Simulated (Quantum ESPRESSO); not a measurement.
# Bands by layer and vacuum level of the (001) face of hcp Ru (4-atom slab), part 3 of 4

Wanted: the bands by layer, the work function or ionisation potential, and valence spectra of the (001) face of hcp Ru (4-atom slab).

From the literature, measured:
- Core-level shift, Ru 3d5/2 SCLS, clean surface, second layer S2 against bulk, fit strategy (ii): 127 meV (high-resolution synchrotron XPS; clean single crystal in UHV, below 130 K). “Surface Core Level Shifts of Clean and Oxygen Covered Ru(0001)”, 2001, arxiv:cond-mat/0102350.
- Band energy, upward dispersing band B around Gamma relative to Fermi level: -6 eV (ARPES, 40 eV photons; clean single-crystal surface; 300 K; Rounded band position; surface has residual carbon contamination). “Electronic band structure of ultimately thin silicon oxide on Ru(0001)”, 2019, arxiv:1902.04514.
- Core-level shift, Ru 3d5/2 first-layer atoms (RuS1) relative to bulk: -390 meV (high-resolution XPS; clean Ru(0001) single crystal; 300 K). “Photoemission Investigation of Oxygen Intercalated Epitaxial Graphene on Ru(0001)”, 2018, arxiv:1802.00075.

Quantum ESPRESSO 7.5; DFT, PBEsol, plane waves, ultrasoft GBRV pseudopotentials, scalar-relativistic.

So far, work function, upper face (eV): step 4 (planar potential and vacuum level) 5.15.

### 5. Bands by layer

The bands are solved at chosen points on the fixed potential, and their plane-wave coefficients give each state's share by layer.

Input file bands.in:

```
&control
  calculation = 'bands'
  prefix = 'pes'
  outdir = './tmp'
  pseudo_dir = './pp'
  verbosity = 'high'
/
&system
  ibrav = 0
  nat = 4
  ntyp = 1
  ecutwfc = 40.0
  ecutrho = 200.0
  occupations = 'smearing'
  nbnd = 40
  smearing = 'fd'
  degauss = 0.00367
/
&electrons
  conv_thr = 2.4e-08
  mixing_beta = 0.3
  electron_maxstep = 120
  mixing_mode = 'local-TF'
  diago_full_acc = .true.
/
ATOMIC_SPECIES
Ru 101.0700 ru_pbesol_v1.2.uspp.F.UPF
CELL_PARAMETERS angstrom
 2.706000040 0.000000000 0.000000000
 1.353000020 2.343463690 0.000000000
 0.000000000 0.000000000 20.421338060
ATOMIC_POSITIONS crystal
Ru 0.000000000 0.000000000 0.652552010
Ru 0.666666670 0.666666670 0.552407090
Ru 0.000000000 0.000000000 0.447592910
Ru 0.666666670 0.666666670 0.347447990
K_POINTS crystal
48
 -0.33333333 0.33333333 0.00000000 1
 -0.36666667 0.31666667 0.00000000 1
 -0.40000000 0.30000000 0.00000000 1
 -0.43333333 0.28333333 0.00000000 1
 -0.46666667 0.26666667 0.00000000 1
 0.50000000 0.25000000 0.00000000 1
 ! [... 40 more points ...]
 -0.36666667 0.26666667 0.00000000 1
 -0.35000000 0.30000000 0.00000000 1
```

Launch:

```sh
$ OMP_NUM_THREADS=1 mpirun -n 4 pw.x -nk 4 -in bands.in > bands.out
```

Log:

```text
[banner, memory and clock lines left out]
Program PWSCF v.7.5 starts

          URL

     Atomic positions and unit cell read from directory:
     ./tmp/pes.save/

     Message from routine setup:
     using ibrav=0 with symmetry is DISCOURAGED, use correct ibrav instead

     G-vector sticks info

     bravais-lattice index     =            0
     lattice parameter (alat)  =       5.1136  a.u.
     unit-cell volume          =     873.9102 (a.u.)^3
     number of atoms/cell      =            4
     number of atomic types    =            1
     number of electrons       =        64.00
     number of Kohn-Sham states=           40
     kinetic-energy cutoff     =      40.0000  Ry
     charge density cutoff     =     200.0000  Ry
     Exchange-correlation= SLA  PW   PSX  PSC
                           (   1   4  10   8   0   0   0)

     celldm(1)=   5.113599  celldm(2)=   0.000000  celldm(3)=   0.000000
     celldm(4)=   0.000000  celldm(5)=   0.000000  celldm(6)=   0.000000

     crystal axes: (cart. coord. in units of alat)
               a(1) = (   1.000000   0.000000   0.000000 )
               a(2) = (   0.500000   0.866025   0.000000 )
               a(3) = (   0.000000   0.000000   7.546688 )

     reciprocal axes: (cart. coord. in units 2 pi/alat)
               b(1) = (  1.000000 -0.577351  0.000000 )
               b(2) = (  0.000000  1.154701  0.000000 )
               b(3) = (  0.000000  0.000000  0.132508 )

     PseudoPot. # 1 for Ru read from file:
     ./pp/ru_pbesol_v1.2.uspp.F.UPF
     Pseudo is Ultrasoft + core correction, Zval = 16.0
     Generated by new atomic code, or converted to UPF format
     Using radial grid of  967 points,  6 beta functions with:
                l(1) =   0
                l(2) =   0
                l(3) =   1
                l(4) =   1
                l(5) =   2
                l(6) =   2
     Q(r) pseudized with  8 coefficients,  rinner =    1.300   1.300   1.300
                                                       1.300   1.300

     atomic species   valence    mass     pseudopotential
     Ru               16.00   101.07000     Ru( 1.00)

     12 Sym. Ops., with inversion, found ( 6 have fractional translation)

                                    s                        frac. trans.

      isym =  1     identity

 cryst.   s( 1) = (     1          0          0      )
                  (     0          1          0      )
                  (     0          0          1      )

 cart.    s( 1) = (  1.0000000  0.0000000  0.0000000 )
                  (  0.0000000  1.0000000  0.0000000 )
                  (  0.0000000  0.0000000  1.0000000 )

      isym =  2     180 deg rotation - cart. axis [1,0,0]

 cryst.   s( 2) = (     1          0          0      )    f =(  0.3333333 )
                  (     1         -1          0      )       (  0.3333333 )
                  (     0          0         -1      )       (  0.0000000 )

 cart.    s( 2) = (  1.0000000  0.0000000  0.0000000 )    f =(  0.5000000 )
                  (  0.0000000 -1.0000000  0.0000000 )       (  0.2886750 )
                  (  0.0000000  0.0000000 -1.0000000 )       (  0.0000000 )

      isym =  3     120 deg rotation - cryst. axis [0,0,1]

 cryst.   s( 3) = (    -1          1          0      )
                  (    -1          0          0      )
                  (     0          0          1      )

 cart.    s( 3) = ( -0.5000000 -0.8660258  0.0000000 )
                  (  0.8660250 -0.5000000  0.0000000 )
                  (  0.0000000  0.0000000  1.0000000 )

      isym =  4     120 deg rotation - cryst. axis [0,0,-1]

 cryst.   s( 4) = (     0         -1          0      )
                  (     1         -1          0      )
                  (     0          0          1      )

 cart.    s( 4) = ( -0.5000000  0.8660258  0.0000000 )
                  ( -0.8660250 -0.5000000  0.0000000 )
                  (  0.0000000  0.0000000  1.0000000 )

      isym =  5     180 deg rotation - cryst. axis [0,1,0]

 cryst.   s( 5) = (     0         -1          0      )    f =(  0.3333333 )
                  (    -1          0          0      )       (  0.3333333 )
                  (     0          0         -1      )       (  0.0000000 )

 cart.    s( 5) = ( -0.5000000 -0.8660258  0.0000000 )    f =(  0.5000000 )
                  ( -0.8660250  0.5000000  0.0000000 )       (  0.2886750 )
                  (  0.0000000  0.0000000 -1.0000000 )       (  0.0000000 )

      isym =  6     180 deg rotation - cryst. axis [1,1,0]

 cryst.   s( 6) = (    -1          1          0      )    f =(  0.3333333 )
                  (     0          1          0      )       (  0.3333333 )
                  (     0          0         -1      )       (  0.0000000 )

 cart.    s( 6) = ( -0.5000000  0.8660258  0.0000000 )    f =(  0.5000000 )
                  (  0.8660250  0.5000000  0.0000000 )       (  0.2886750 )
                  (  0.0000000  0.0000000 -1.0000000 )       (  0.0000000 )

      isym =  7     inversion

 cryst.   s( 7) = (    -1          0          0      )    f =(  0.3333333 )
                  (     0         -1          0      )       (  0.3333333 )
                  (     0          0         -1      )       (  0.0000000 )

 cart.    s( 7) = ( -1.0000000  0.0000000  0.0000000 )    f =(  0.5000000 )
                  (  0.0000000 -1.0000000  0.0000000 )       (  0.2886750 )
                  (  0.0000000  0.0000000 -1.0000000 )       (  0.0000000 )

      isym =  8     inv. 180 deg rotation - cart. axis [1,0,0]

 cryst.   s( 8) = (    -1          0          0      )
                  (    -1          1          0      )
                  (     0          0          1      )

 cart.    s( 8) = ( -1.0000000  0.0000000  0.0000000 )
                  (  0.0000000  1.0000000  0.0000000 )
                  (  0.0000000  0.0000000  1.0000000 )

      isym =  9     inv. 120 deg rotation - cryst. axis [0,0,1]

 cryst.   s( 9) = (     1         -1          0      )    f =(  0.3333333 )
                  (     1          0          0      )       (  0.3333333 )
                  (     0          0         -1      )       (  0.0000000 )

 cart.    s( 9) = (  0.5000000  0.8660258  0.0000000 )    f =(  0.5000000 )
                  ( -0.8660250  0.5000000  0.0000000 )       (  0.2886750 )
                  (  0.0000000  0.0000000 -1.0000000 )       (  0.0000000 )

      isym = 10     inv. 120 deg rotation - cryst. axis [0,0,-1]

 cryst.   s(10) = (     0          1          0      )    f =(  0.3333333 )
                  (    -1          1          0      )       (  0.3333333 )
                  (     0          0         -1      )       (  0.0000000 )

[...]
k(   48) = (  -0.3500000   0.3000000   0.0000000), wk =   0.0416667

     Dense  grid:    41837 G-vectors     FFT dimensions: (  24,  24, 180)

     Smooth grid:    29957 G-vectors     FFT dimensions: (  24,  24, 160)

     Dynamical RAM for                 wfc:       2.28 MB

     Dynamical RAM for     wfc (w. buffer):       2.28 MB

     Dynamical RAM for           str. fact:       0.64 MB

     Dynamical RAM for           local pot:       0.00 MB

     Dynamical RAM for          nlocal pot:       4.10 MB

     Dynamical RAM for                qrad:       1.14 MB

     Dynamical RAM for          rho,v,vnew:       4.29 MB

     Dynamical RAM for           G-vectors:       2.62 MB

     Dynamical RAM for          h,s,v(r/c):       0.29 MB

     Dynamical RAM for          <psi|beta>:       0.04 MB

     Dynamical RAM for                 psi:       4.56 MB

     Dynamical RAM for                hpsi:       4.56 MB

     Dynamical RAM for                spsi:       4.56 MB

     Dynamical RAM for      wfcinit/wfcrot:       4.59 MB

     Dynamical RAM for           addusdens:      30.80 MB

     The potential is recalculated from file :
     ./tmp/pes.save/charge-density

     negative rho (up, down):  3.039E-01 0.000E+00
     Starting wfcs are   52 randomized atomic wfcs

     Band Structure Calculation
     Davidson diagonalization with overlap

     Computing kpt #:     1  of    12 on this pool

     Computing kpt #:     2  of    12 on this pool

     Computing kpt #:     3  of    12 on this pool

     Computing kpt #:     4  of    12 on this pool

     Computing kpt #:     5  of    12 on this pool

     Computing kpt #:     6  of    12 on this pool

     Computing kpt #:     7  of    12 on this pool

     Computing kpt #:     8  of    12 on this pool

     Computing kpt #:     9  of    12 on this pool

     Computing kpt #:    10  of    12 on this pool

     Computing kpt #:    11  of    12 on this pool

     Computing kpt #:    12  of    12 on this pool

     ethr =  3.75E-11,  avg # of iterations = 23.0

     End of band structure calculation

          k =-0.3333 0.5774 0.0000 (  3723 PWs)   bands (ev):

   -66.0373 -66.0373 -65.6173 -65.6173 -36.4429 -36.4429 -36.3802 -36.2113
   -36.1452 -36.1452 -35.8110 -35.7959 -35.7023 -35.7023 -35.5630 -35.5630
     1.5009   2.2964   2.2964   2.4385   2.9573   2.9573   3.0014   4.2207
     4.2207   4.6713   4.8130   4.8130   4.8687   5.8111   6.4862   7.6960
     7.6960   7.8581   8.1810   8.1810  14.4512  14.4512  14.5032  15.3734

          k =-0.3667 0.5774 0.0000 (  3727 PWs)   bands (ev):

   -66.0410 -66.0346 -65.6178 -65.6178 -36.4536 -36.4494 -36.3665 -36.2029
   -36.1541 -36.1374 -35.8125 -35.7953 -35.7065 -35.6862 -35.5698 -35.5564
     1.4956   2.1998   2.2798   2.5442   2.8073   2.9122   3.1689   4.1253
     4.2217   4.6617   4.7803   4.9015   4.9425   5.7884   6.4808   7.6607
     7.6829   7.8818   8.1486   8.2962  13.7503  14.6310  14.7735  14.9788

          k =-0.4000 0.5774 0.0000 (  3723 PWs)   bands (ev):

   -66.0460 -66.0329 -65.6191 -65.6191 -36.4708 -36.4617 -36.3438 -36.1809
   -36.1594 -36.1324 -35.8183 -35.7898 -35.6973 -35.6637 -35.5763 -35.5500
     1.4883   2.0668   2.2622   2.6514   2.6727   2.8580   3.3153   3.9930
     4.1707   4.6543   4.8229   5.0009   5.0366   5.7180   6.4601   7.5944
     7.5984   7.9328   8.2218   8.4587  13.0295  13.9212  14.7211  14.8907

          k =-0.4333 0.5774 0.0000 (  3725 PWs)   bands (ev):

   -66.0523 -66.0323 -65.6214 -65.6214 -36.4831 -36.4734 -36.3256 -36.1571
[...]
k =-0.4667 0.5774 0.0000 (  3735 PWs)   bands (ev):

[...]
k = 0.5000 0.0000 0.0000 (  3743 PWs)   bands (ev):

[...]
k = 0.4667-0.0000 0.0000 (  3735 PWs)   bands (ev):

[...]
k = 0.4333 0.0000 0.0000 (  3747 PWs)   bands (ev):

[...]
k = 0.4000-0.0000 0.0000 (  3741 PWs)   bands (ev):

[...]
k = 0.3667-0.0000 0.0000 (  3729 PWs)   bands (ev):

[...]
k = 0.3333 0.0000 0.0000 (  3717 PWs)   bands (ev):

[...]
k = 0.3000 0.0000 0.0000 (  3711 PWs)   bands (ev):

[...]
k = 0.2667-0.0000 0.0000 (  3719 PWs)   bands (ev):

[...]
k = 0.2333 0.0000 0.0000 (  3709 PWs)   bands (ev):

[...]
k = 0.2000-0.0000 0.0000 (  3707 PWs)   bands (ev):

[...]
k = 0.1667-0.0000 0.0000 (  3701 PWs)   bands (ev):

[...]
k = 0.1333 0.0000 0.0000 (  3681 PWs)   bands (ev):

[...]
k = 0.1000-0.0000 0.0000 (  3691 PWs)   bands (ev):

[...]
k = 0.0667-0.0000 0.0000 (  3719 PWs)   bands (ev):

[...]
k = 0.0333 0.0000 0.0000 (  3705 PWs)   bands (ev):

[...]
k = 0.0000 0.0000 0.0000 (  3713 PWs)   bands (ev):

[...]
k = 0.0278-0.0160 0.0000 (  3707 PWs)   bands (ev):

[...]
k = 0.0556-0.0321 0.0000 (  3695 PWs)   bands (ev):

[...]
k = 0.0833-0.0481 0.0000 (  3697 PWs)   bands (ev):

[...]
k = 0.1111-0.0642 0.0000 (  3685 PWs)   bands (ev):

[...]
k = 0.1389-0.0802 0.0000 (  3689 PWs)   bands (ev):

[...]
k = 0.1667-0.0962 0.0000 (  3705 PWs)   bands (ev):

[...]
k = 0.1944-0.1123 0.0000 (  3713 PWs)   bands (ev):

[...]
k = 0.2222-0.1283 0.0000 (  3723 PWs)   bands (ev):

[...]
k = 0.2500-0.1443 0.0000 (  3719 PWs)   bands (ev):

[...]
k = 0.2778-0.1604 0.0000 (  3737 PWs)   bands (ev):

[...]
k = 0.3056-0.1764 0.0000 (  3737 PWs)   bands (ev):

[...]
k = 0.3333-0.1925 0.0000 (  3755 PWs)   bands (ev):

[...]
k = 0.3611-0.2085 0.0000 (  3749 PWs)   bands (ev):

[...]
k = 0.3889-0.2245 0.0000 (  3753 PWs)   bands (ev):

[...]
k = 0.4167-0.2406 0.0000 (  3747 PWs)   bands (ev):

[...]
k = 0.4444-0.2566 0.0000 (  3747 PWs)   bands (ev):

[...]
k = 0.4722-0.2726 0.0000 (  3758 PWs)   bands (ev):

[...]
k = 0.5000-0.2887 0.0000 (  3762 PWs)   bands (ev):

[...]
k =-0.4833 0.3175 0.0000 (  3756 PWs)   bands (ev):

[...]
k =-0.4667 0.3464 0.0000 (  3746 PWs)   bands (ev):

[...]
k =-0.4500 0.3753 0.0000 (  3740 PWs)   bands (ev):

[...]
k =-0.4333 0.4041 0.0000 (  3742 PWs)   bands (ev):

[...]
k =-0.4167 0.4330 0.0000 (  3747 PWs)   bands (ev):

[...]
k =-0.4000 0.4619 0.0000 (  3745 PWs)   bands (ev):

[...]
k =-0.3833 0.4907 0.0000 (  3745 PWs)   bands (ev):

[...]
k =-0.3667 0.5196 0.0000 (  3729 PWs)   bands (ev):

[...]
1.4572   1.9769   2.2931   2.5217   2.6510   2.9602   3.3200   3.9935
     4.0644   4.6983   4.7168   5.1585   5.1970   5.7663   6.5149   7.6868
     7.6989   7.9183   8.1721   8.3895  13.4456  14.0950  14.3980  14.6714

          k =-0.3500 0.5485 0.0000 (  3733 PWs)   bands (ev):

   -66.0407 -66.0347 -65.6177 -65.6177 -36.4584 -36.4475 -36.3645 -36.2035
   -36.1548 -36.1363 -35.8112 -35.7985 -35.7045 -35.6866 -35.5694 -35.5570
     1.4914   2.1663   2.3113   2.5394   2.7473   2.9772   3.1582   4.1517
     4.1690   4.6899   4.7372   4.9114   4.9918   5.7947   6.4887   7.6869
     7.6885   7.8777   8.1462   8.2781  13.9606  14.2686  14.9975  15.0240

     XML data file, pseudopotentials, collected wavefunctions

                                        0.00s GPU  (     315 calls)
```

Run time: 19 s. Hardware: 4 MPI ranks of Intel Xeon Platinum 8488C (Sapphire Rapids), shared host.

A(k,E), total over k along the path and E. Zero: Fermi level.

Values in eV⁻¹, 12 rows by 16 columns, each cell a mean:
```
4.03 2.00 2.11 2.63 1.92 2.20 3.69 2.68 2.40 1.85 3.32 4.33 2.57 3.34 3.87 4.31
1.31 2.11 1.95 2.34 2.04 2.69 3.50 3.30 1.97 2.74 3.83 2.18 2.28 2.10 1.06 1.14
1.38 1.38 1.96 3.01 3.16 2.76 2.01 2.41 2.80 3.03 2.48 1.32 0.76 1.58 1.76 1.39
1.55 1.52 1.10 2.19 3.55 3.08 2.10 2.52 3.63 3.27 2.25 2.28 2.47 2.28 2.86 1.66
4.17 4.43 4.23 3.01 4.30 5.28 5.88 5.57 5.14 4.52 3.65 2.11 1.43 1.61 2.36 4.04
2.91 2.39 2.95 3.65 3.64 5.15 6.16 5.89 3.88 2.88 2.06 1.94 2.05 2.08 2.12 2.88
1.84 2.35 2.83 2.75 2.80 2.11 0.91 1.34 2.87 2.37 1.55 1.30 1.24 1.57 2.29 1.92
4.19 3.46 2.81 2.99 1.96 0.38 0.26 0.29 0.78 2.36 2.50 2.16 1.76 2.18 3.16 4.11
2.23 2.80 3.37 2.82 2.19 1.07 0.36 0.61 1.75 2.27 2.09 1.89 2.22 1.91 2.24 2.21
0.85 0.87 0.64 1.04 1.23 2.22 2.15 2.27 1.79 1.46 2.53 2.88 2.56 3.01 1.85 0.89
0.13 0.14 0.14 0.18 0.89 0.79 1.35 1.03 0.90 0.63 0.36 0.79 1.25 0.61 0.20 0.13
0.07 0.07 0.07 0.08 0.19 0.97 0.97 1.06 0.53 0.11 0.10 0.13 0.15 0.12 0.08 0.07
```
Columns: k along the path (Å⁻¹) from 0 to 3.66; rows upwards: E (eV) from -7.7 to 1.29.

A(k,E), top over k along the path and E. Zero: Fermi level.

Ten even steps from '_' (0.02 eV⁻¹) to '@' (2.68 eV⁻¹), each cell a mean:
```
----::::::--::..::::--==**++--::----::::++++----======------
++==::....::--::::::..::::::..::......==++--....::..::==++++
....----::::::--::::--======--....::==++--..::--::::........
______..::------::::==++==++==----====--------::::--::..____
....::::::----======--......----------::::..______::::......
__________..::==++======----======--::::::__........--::....
..............::====--......::==++------..::--::--::::==::..
::--++++====--====**++======++********--====::::::..::::==::
@@%%####**------====##@@@@@@##++========--........::::==**@@
==--::::==++----==++++******++++==--==--::::::::::::..::--==
::--------==++++--::--------==::::::..__..........::::----::
__..::::::::--::::--..______..::::::......________..::--..__
::::..::------::::..__________..::::::::..::::::::......::::
--==--::....::--..______________..::----::..........::------
==------------..::______________..::::::--====--======----==
..::::::::--::--::::__________..::::::::::--------::....::..
................::--::......::--::::::::............::::....
__________________..----------::____....::::::::::--::______
____________________..::::::..____________..::::..__________
____________________________________________________________
____________________________________________________________
______________________..__..________________________________
```
Columns: k along the path (Å⁻¹) from 0 to 3.66; rows upwards: E (eV) from -7.7 to 1.29.

(Part 3 of 4 ends here.)

[Logs are printed without paths, hosts, clocks, repeated set-up lines and the standing remarks that a program may print on its own settings, such as how far it seeks lower states.]

[Hosts, paths, dates, database ids (printed as entryN), source tags and the programs' standing remarks are cut or masked in the printed files.]

[Maps of the electrostatic potential energy from the unnamed code leave out the sawtooth potential of an applied field or a dipole correction, so their vacuum need not be flat; work functions include it.]
